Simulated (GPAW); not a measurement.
Planning a run of GPAW 26.7.0 on TiO2 (Rutile). The input:

```python
import json
import numpy as np
from gpaw.mpi import world
from gpaw.response.g0w0 import G0W0

gw = G0W0('full.gpw',
    filename='gw',
    kpts=[0],
    bands=(22, 26),
    ecut=200.0,
    integrate_gamma='WS',
    ppa=True,
    ecut_extrapolation=True)
gw.calculate()
res = {mode: {k: v for k, v in r.items() if k != 'sigma_eskwn'}
       for mode, r in gw.all_results.items()}

if world.rank == 0:
    with open('result.json', 'w') as f:
        json.dump(res, f, default=lambda x: x.tolist())
```

```sh
mpirun -n 4 gpaw python run.py
```

The stored states that it reads are on a 4×4×6 mesh. The structure is tetragonal, space group P4_2/mnm (No. 136). Conventional cell: a = 4.592 Å, b = 4.592 Å, c = 2.957 Å, α = 90.00°, β = 90.00°, γ = 90.00°. Ti has 6 O at 1.95 to 1.98 Å nearest. Nearest to O lie 3 Ti at 1.95 to 1.98 Å. Farther neighbours and most contacts between anions are not listed.

Question: Estimate wall time and host memory on 4 MPI ranks of AMD EPYC 9R14 (Zen 4), shared host.

It took 20 min; on shared hardware allow 9.8 min to 39 min. Peak host memory was 2.1 GiB.

The screening grows as filled bands × empty bands × pairs of k points, times the square of the screening basis for the matrix.

[Paths, hosts, dates, memory and timing lines, banners, echoed tables and standing remarks are left out of the program output.]

[Logs are printed without paths, hosts, clocks, repeated set-up lines and the standing remarks that a program may print on its own settings, such as how far it seeks lower states.]

[Runs of the session that timed out or met a known fault of the program may be left out.]

[Hosts, paths, dates, database ids (printed as entryN), source tags and the programs' standing remarks are cut or masked in the printed files.]
